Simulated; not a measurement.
# Ru_Al (0) in a 64-atom cell of AlH3 (R-3c), part 2 of 3

One charge state (0) of a substitutional impurity in AlH3 (R-3c), run in a cell of 64 host atoms with 1 Al taken out and 1 Ru put in.

Plane-wave PAW DFT, PBEsol and r2SCAN; relaxation and single points of a defect supercell.

So far: The structure; Relaxation, PBEsol.

**2. Relaxation, PBEsol (continued)**

Level of this step: plane-wave PAW DFT, PBEsol; relaxation of all atoms of a defect supercell.

Relaxation path:

```
step  energy less that of the first step (eV)  largest force component (eV/Å)
   1                                   0.0000                          1.8432
   2                                  -1.4891                          0.5929
   3                                  -1.6726                          0.2338
   4                                  -1.7414                          0.0698
   5                                  -1.7482                          0.0350
   6                                  -1.7497                          0.0154
   7                                  -1.7500                          0.0175
   8                                  -1.7504                          0.0387
   9                                  -1.7519                          0.0828
  10                                  -1.7543                          0.0799
  11                                  -1.6618                          1.2339
  12                                  -1.7646                          0.2083
  13                                  -1.7717                          0.3626
  14                                  -1.7864                          0.3055
  15                                  -1.8052                          0.3005
  16                                  -1.8152                          0.0741
  17                                  -1.7560                          0.7466
  18                                  -1.8186                          0.0312
  19                                  -1.8190                          0.0273
  20                                  -1.8192                          0.0056
  21                                  -1.8192                          0.0056
```

Relaxation steps 11, 17 were tried and not accepted.

The atoms that moved most (Å, from the sites as typed, ahead of the random displacement, the mean shift of all atoms taken out):

```csv
atom,dx,dy,dz,length
H43,-0.296,0.056,0.246,0.388
H23,-0.069,0.023,0.302,0.310
H56,0.074,0.033,-0.194,0.211
H52,0.139,0.068,0.122,0.197
H54,-0.009,-0.112,-0.159,0.195
H14,-0.106,-0.046,-0.139,0.181
H28,0.075,-0.006,-0.161,0.178
H21,0.006,0.126,-0.122,0.175
```

The largest force component ends at 0.0056 eV/Å, within the tolerance of 0.01 eV/Å. The energy fell by 1.82 eV, counted from the randomly displaced start.

Neighbours of Ru58 at the end:

```csv
atom,distance (Å)
H43,1.678
H23,1.680
H56,1.686
H38,1.692
H13,1.702
H28,1.711
H39,2.977
Al33,3.004
```

**3. Single point on the relaxed structure**

Defect states can disperse in a cell of this size, so the energy is taken again at a 2×2×2 shifted mesh, on the relaxed structure. This run also reports how far each state near the gap is spread, and the spin density at the nuclei.

The sampling is now a 2×2×2 shifted mesh.

File q0_M1.point/input.yaml:

```yaml
crystal:
  checkpoint: "../q0_M1.relax.run"
  host: checkpoint
basis:
  ecutwfc: 420
  xc_grid: 2
hamiltonian:
  xc: pbesol
kpoints:
  mp_grid: { grid: [2, 2, 2], shift: [0.5, 0.5, 0.5] }
magnetization:
  spin_polarized: true
  initial_magnetization: 1
  spin_locking: { lock_magnetization: hard }
scf:
  occupations: { method: fermi_dirac, width: 0.01 }
  max_iter: 100
output:
  forces: true
  eigenvalues: true
  charged_corrections:
    epsilon: [4.97, 4.97, 5.17]
    static_epsilon: [11.61, 11.61, 14.44]
    defect_position: [0.5, 0.5, 0.5]
  eigenstates: { localisation: true }
  populations: true
  efg: {}
  band_densities: [{ bands: [v1, v1] }, { bands: [c1, c1] }]
  write_density: true
  write_potential: true
  volumetric_format: npy
checkpoint:
  read: "../q0_M1.relax.run"
  write: "../q0_M1.point.run"
  compress: false
  write_wavefunctions: false
  write_every: 100000
```

On the command line:

```sh
$ dft run input.yaml --threads 2 --pin off --max-ram 3768MiB --backend cpu --events-out ev --progress --plain --runs-dir out
```

Numbers of over 12 decimals in the logs are rounded to 6 here.

What it wrote:

```text
[...]
crystal.checkpoint: the structure is that of <dir>, a `relax` run, at its step 21: its result, under pbesol at a charge of 0 e; 64 atoms read, 1 with a starting moment; crystal.structure_sha256 for this input is
Ru: output.efg is read without spin–orbit coupling, which moves field gradients at and beside such atoms by some per cent and up to a factor of two; PAW files take it under magnetization.noncollinear and magnetization.spin_orbit
[...]
Crystal: 64 atoms, lattice volume = 513.518 Å³
Basis set: ecut = 420 eV, 10017 PW (Γ), exchange–correlation on 128×128×128 points (8 copies of the dense FFT grid, shifted against one another)
Bands: 119, of which v1, the nominal top of the filled ones, is band 55 counted from 1 (54 counted from 0)
Symmetry: 1 space group operations
[...]
k-points: 4 of 8 (time reversal used)
[...]
Starting moments: Σ|m| = 1 μB on 1 of 64 sites; this step starts from the density that it was given
[...]
SCF iter   8: F=-14434.177234 eV  HF=-14434.177234 eV  |F-HF|=1.02e-9  |Δ(HF+E_count)|=   1.09e-8  Δρ=4.70e-7 (↑2.81e-7 ↓4.70e-7)  dr2=1.93e-9  dr2_m=3.15e-10  M=1.000 μB ∫|m|=1.101 μB  ethr=2.95e-11  ⟨swp⟩=7.8  Hψ=3288  notcnv=0
SCF 1 converged in 8 iterations: F = -14434.177234 eV  dr2 = 1.93e-9
[...]
SCF converged after 8 iterations
Stability checked in part: among states of this total moment the steps that led to this state did not find it unstable. No probe was made; neither looks for a lower state of another moment (fixed_total_moment; see scf.lower_state_search)
Magnetization: 1.0000 μB (55.0000 up, 54.0000 down)
Absolute magnetization: 1.0963 μB (∫|ρ↑−ρ↓|, with the PAW one-centre terms)
[...]
Per-site moments (μB) at R_I (Å): [(0.000480394, 0.715737), (0.000448859, 0.708853), (0.000889355, 0.720430), [... 61 left out ...]
Free energy (F): -14434.177234 eV
[...]
Internal energy: -14434.177234 eV  (E = F + TS)
E sigma→0 (E₀):  -14434.177234 eV
Fermi energy:    2.787427 (↑ 3.823150, ↓ 2.759816) eV
[...]
--- Forces (eV/Å), atoms counted from 1 ---
  atom   1  Al     0.02340593    -0.00080771    -0.09580270
  atom   2  Al     0.00957308    -0.00988368     0.01322937
  [... 10 atoms left out ...]
  atom  13  H      0.12997462     0.14581543     0.09122551
  [... 9 atoms left out ...]
  atom  23  H      0.09149547    -0.09685690     0.09683943
  [... 1 atom left out ...]
  atom  25  Al     0.03950697     0.03082114    -0.07399172
  [... 2 atoms left out ...]
  atom  28  H      0.12291376    -0.01274105    -0.07132575
  [... 4 atoms left out ...]
  atom  33  Al    -0.05197118    -0.06751385     0.14264303
  [... 4 atoms left out ...]
  atom  38  H     -0.08985664     0.01169798     0.08176848
  atom  39  H      0.02727228     0.08749366     0.00703645
  [... 3 atoms left out ...]
  atom  43  H     -0.16677299     0.13525976    -0.03601788
  [... 12 atoms left out ...]
  atom  56  H     -0.09610984    -0.09360800    -0.05032820
  [... 1 atom left out ...]
  atom  58  Ru    -0.12234592    -0.01591362    -0.08247141
  [... 6 atoms left out ...]
  max |Σ_I F_I| component: 1.03e-5 eV/Å
--- PAW observables at the nuclei: V_zz in 10²¹ V/m², potentials from the cell's mean, atoms counted from 1 ---
  [... 24 lines on atoms farther from the defect left out ...]
  atom  13  H  V_zz =    +1.375808   η = 0.2862   by run symmetry: allowed
            electrostatic potential = -38.818619 V   contact ρ = 2.883373 e/Å³   contact ρ_s (e/Å³): all electrons -0.017236, valence -0.017327
  [... 18 lines on atoms farther from the defect left out ...]
  atom  23  H  V_zz =    +1.154651   η = 0.3198   by run symmetry: allowed
[...]
atom  25  Al V_zz =    +1.092661   η = 0.2542   by run symmetry: allowed
[...]
atom  28  H  V_zz =    +1.245352   η = 0.2096   by run symmetry: allowed
[...]
atom  33  Al V_zz =    +0.374202   η = 0.8847   by run symmetry: allowed
[...]
atom  38  H  V_zz =    +1.165944   η = 0.3613   by run symmetry: allowed
[...]
atom  39  H  V_zz =    +1.137408   η = 0.2259   by run symmetry: allowed
[...]
atom  43  H  V_zz =    +1.281115   η = 0.1873   by run symmetry: allowed
[...]
atom  56  H  V_zz =    +1.398686   η = 0.2444   by run symmetry: allowed
[...]
atom  58  Ru V_zz =   -16.456633   η = 0.4948   by run symmetry: allowed
[...]
--- Band table (eV; the first three rows and the last of 8) ---
[...]
[... further k-points left out ...]
--- Löwdin populations: 64 sites ---
  site symbol       q [e]    m [muB]
     0     Al      2.3583     0.0030
     1     Al      2.3454     0.0040
  [... 10 atoms left out ...]
    12      H      1.1602    -0.0031
  [... 9 atoms left out ...]
    22      H      1.0967     0.0360
  [... 1 atom left out ...]
    24     Al      2.3608    -0.0008
  [... 2 atoms left out ...]
    27      H      1.1459    -0.0040
  [... 4 atoms left out ...]
    32     Al      2.3983    -0.0008
  [... 4 atoms left out ...]
    37      H      1.1324    -0.0056
    38      H      1.1860     0.0183
  [... 3 atoms left out ...]
    42      H      1.1095     0.0510
  [... 12 atoms left out ...]
    55      H      1.1388    -0.0047
  [... 1 atom left out ...]
    57     Ru     15.6807     0.7106
  [... 6 atoms left out ...]
  spilling = 0.007834 (of n_electrons = 109.000000)
--- Band densities, each state counted as filled ---
  window                                       electrons  max residual (eV)  cut levels
  bands: [v1, v1]                    1.000000 + 1.000000             2.0e-4           0
  bands: [c1, c1]                    1.000000 + 1.000000             1.3e-4           0
```

Run time: 73 s. Hardware: 2 threads of Arm Neoverse V2, shared host; peak memory 1.3 GiB; 2.4 min of CPU time.

Under PBEsol at a 2×2×2 shifted mesh the largest force component on this structure is 0.17 eV/Å, so it isn't at rest in these settings.

States next to the filling edge at the first k-point, on the run's own zero (eigenstates.tsv). The participation number counts the atoms that a state is spread over, of 64; bands count from 0.

```csv
spin,band,energy (eV),occupation,participation,largest share on,share
down,48,1.478,1.00,31.4,H59,0.08
down,49,1.550,1.00,36.5,H13,0.05
down,50,1.594,1.00,28.9,H53,0.09
down,51,1.606,1.00,36.3,H55,0.06
down,52,2.449,1.00,3.3,Ru58,0.54
down,53,2.491,1.00,3.3,Ru58,0.54
down,54,3.145,0.00,4.3,Ru58,0.46
down,55,5.097,0.00,45.5,Al2,0.06
down,56,5.461,0.00,18.1,Ru58,0.20
down,57,5.526,0.00,23.5,Ru58,0.16
down,58,5.690,0.00,52.2,Al1,0.05
up,49,1.529,1.00,36.6,H63,0.05
up,50,1.567,1.00,34.3,H53,0.08
up,51,1.580,1.00,35.1,H54,0.07
up,52,2.207,1.00,3.7,Ru58,0.51
up,53,2.270,1.00,3.7,Ru58,0.51
up,54,2.435,1.00,6.1,Ru58,0.37
up,55,5.082,0.00,45.6,Al2,0.06
up,56,5.337,0.00,15.3,Ru58,0.22
up,57,5.448,0.00,19.2,Ru58,0.19
up,58,5.675,0.00,52.6,Al1,0.04
up,59,5.851,0.00,46.3,Ru58,0.08
```

Under PBEsol at the first k-point of a 2×2×2 shifted mesh, the highest filled state is spin down, spread over 3 of 64 atoms, and the lowest empty one, 0.65 eV above it, is spin down, spread over 4 of 64 atoms.

Löwdin populations of the atoms near the centre, and their excess over far atoms of the same element, which can also hold differences between inequivalent host sites (the log counts sites from 0):

```
atom  distance from the centre (Å)  electrons  excess
Ru58                          0.12     15.681       -
 H28                          1.62      1.146  -0.053
 H56                          1.62      1.139  -0.060
 H23                          1.63      1.097  -0.102
 H43                          1.67      1.109  -0.090
 H13                          1.77      1.160  -0.039
 H38                          1.78      1.132  -0.067
 H39                          3.09      1.186  -0.013
```

The largest moments in the atoms' spheres: Ru58 0.34, H43 0.03, H23 0.02, H39 0.02, H20 0.01, H45 0.01 μB.

Contact couplings A = (2/3) μ0 ge μB gN μN ρs / (2S h), for each element's most abundant magnetic isotope:

| atom | isotope | distance from the centre (Å) | contact spin density (e/Å³) | A (MHz) |
| --- | --- | --- | --- | --- |
| H43 | 1H | 1.67 | 0.0657 | 43.5 |
| H39 | 1H | 3.09 | 0.0624 | 41.3 |
| H20 | 1H | 3.34 | 0.0417 | 27.6 |
| Ru58 | 101Ru | 0.12 | -0.787 | 26.9 |
| H23 | 1H | 1.63 | 0.0357 | 23.6 |
| Al10 | 27Al | 4.33 | 0.124 | 21.5 |
| H45 | 1H | 3.97 | 0.0303 | 20.1 |
| H48 | 1H | 3.20 | 0.0241 | 16.0 |
| Al41 | 27Al | 3.20 | 0.0916 | 15.8 |
| Al17 | 27Al | 3.14 | 0.0911 | 15.7 |

Spin density in the ac plane at fractional y = 0.500, through the centre, with atoms of H and Al and Ru within 0.45 Å of it.

Ten even steps from '0' (-0.01 e/Å³) to '9' (0.60 e/Å³), each cell a mean:
```
00000000000000000000000000
00000000000000000000000000
00000000000000000000000000
00000000000000000000000000
00000000000000000000000000
00000000000000000000000000
00000000000000000000000000
00000000000000000000000000
00000000000000000000000000
00000000000001000000000000
00000000000115400000000000
00000000001148930000000000
00000000001354320000000000
00000000001232000000000000
00000000000011000000000000
00000000000000000000000000
00000000000000000000000000
00000000000000000000000000
00000000000000000000000000
00000000000000000000000000
00000000000000000000000000
00000000000000000000000000
00000000000000000000000000
00000000000000000000000000
```
Columns run along a (9.3 Å), rows up along c (9.3 Å). Atoms in or near the plane, at fractional coordinates: H at (0.13, 0.29), H at (0.10, 0.80), Al at (0.00, 0.00), H at (0.37, 0.21), Al at (0.00, 0.50), H at (0.38, 0.70), H at (0.62, 0.28), H at (0.64, 0.80), Al at (0.50, 0.00), H at (0.90, 0.20), Ru at (0.51, 0.49), H at (0.87, 0.71).

Valence density in the ac plane at fractional y = 0.500, through the centre, with atoms of H and Al and Ru within 0.45 Å of it. It is the smooth field of the valence electrons, not physical close to the nuclei.

Ten steps, logarithmic in the rise over the least value, from '_' (0.1 e/Å³) to '@' (9.2 e/Å³), each cell a mean:
```
____........____..::::::..____..::....______......__
............______..................__________......
::::::....____________....::::::::..______________..
::----::..________________..------::______________..
::--==--..______......______::====--..____..::..____
..::==--::____..::----..____..::==--::__..::----::__
__..::::::..__..::====--..____..::::..____::--==--..
..____....______..--====::..______....____..::----::
..______________..::====--::....____________..::--::
....____________..--++****++--::::..________....::::
........________..--**%%@@%%**----::..____........__
____......______..::++%%@@@@%%**----::..__....::..__
____......________..--**@@@@@@##==--::..____......__
..........__________..--**%%@@%%++--....______......
::::::::..____________..--++****==::..____________..
::------..______________..::====--::..______________
..--====::..__..::::..____..--====::..____........__
__..--==--..__..::----..____::==++--..____..::--::..
..__..::::..____::====--..____::----..____..--====::
..____......____..::==--::..____......______::--==--
::..______________..::--::..________________..::----
::....__________......::::......__________......::::
........________........____..::....______........__
____......____....::::..______::::....____....::..__
```
Columns run along a (9.3 Å), rows up along c (9.3 Å). Atoms in or near the plane, at fractional coordinates: H at (0.13, 0.29), H at (0.10, 0.80), Al at (0.00, 0.00), H at (0.37, 0.21), Al at (0.00, 0.50), H at (0.38, 0.70), H at (0.62, 0.28), H at (0.64, 0.80), Al at (0.50, 0.00), H at (0.90, 0.20), Ru at (0.51, 0.49), H at (0.87, 0.71).

(Continued in part 3 of 3.)

[Logs are printed without paths, hosts, clocks, repeated set-up lines and the standing remarks that a program may print on its own settings, such as how far it seeks lower states.]

[Hosts, paths, dates, database ids (printed as entryN), source tags and the programs' standing remarks are cut or masked in the printed files.]

[A defect's name tells the site on which it was built; relaxed atoms can leave that site.]

[For some hosts the program warned that the k-mesh of the response run may be too coarse for force constants and the static dielectric constant; such warnings are not shown here.]
